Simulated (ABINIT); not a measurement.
Planning a run of ABINIT 10.8.3.22 (patched build) on BP (P6_3mc). The input:

```
acell 3*1.0 Angstrom
rprim 
  3.188315636131 0.000000000018 0.000000000000
  -1.594157818081 2.761162336164 0.000000000000
  0.000000000000 0.000000000000 5.290073530000
ntypat 2
znucl 5 15
natom 4
typat 1 1 2 2
xred 
  0.666666666667 0.333333333333 0.500407340000
  0.333333333333 0.666666666667 0.000407340000
  0.666666666667 0.333333333333 0.874592660000
  0.333333333333 0.666666666667 0.374592660000
pp_dirpath "pseudos"
pseudos "B.upf, P.upf"
ecut 34
ngkpt 3 3 2
nshiftk 1
shiftk 0 0 0
kptopt 1
chksymbreak 0
iscf -2
irdden 1
istwfk *1
nband 61
nbdbuf 4
tolwfr 1e-09
nstep 60
prtvol 0
indata_prefix "in"
outdata_prefix "out"
tmpdata_prefix "tmp"
```

```sh
abinit run.abi > log
```

**Question.** How long will it take on 1 MPI rank of Arm Neoverse V2, shared host, and how much memory?

It took 21 s; on shared hardware allow 11 s to 43 s. Peak host memory was 0.07 GiB.

[Paths, hosts, dates, memory and timing lines, banners, echoed tables and standing remarks are left out of the program output.]

[Logs are printed without paths, hosts, clocks, repeated set-up lines and the standing remarks that a program may print on its own settings, such as how far it seeks lower states.]

[Runs of the session that timed out or met a known fault of the program may be left out.]

[Hosts, paths, dates, database ids (printed as entryN), source tags and the programs' standing remarks are cut or masked in the printed files.]

[G0W0 gaps are taken among the corrected bands and points alone; a level outside them can change the order at an edge.]

[Where the unnamed code stands beside ABINIT at settings called matched, ABINIT's density can come from a denser mesh and the files from another edition; pairs whose starting gaps differed by over 0.03 eV were left out, so agreement reads better than it is.]
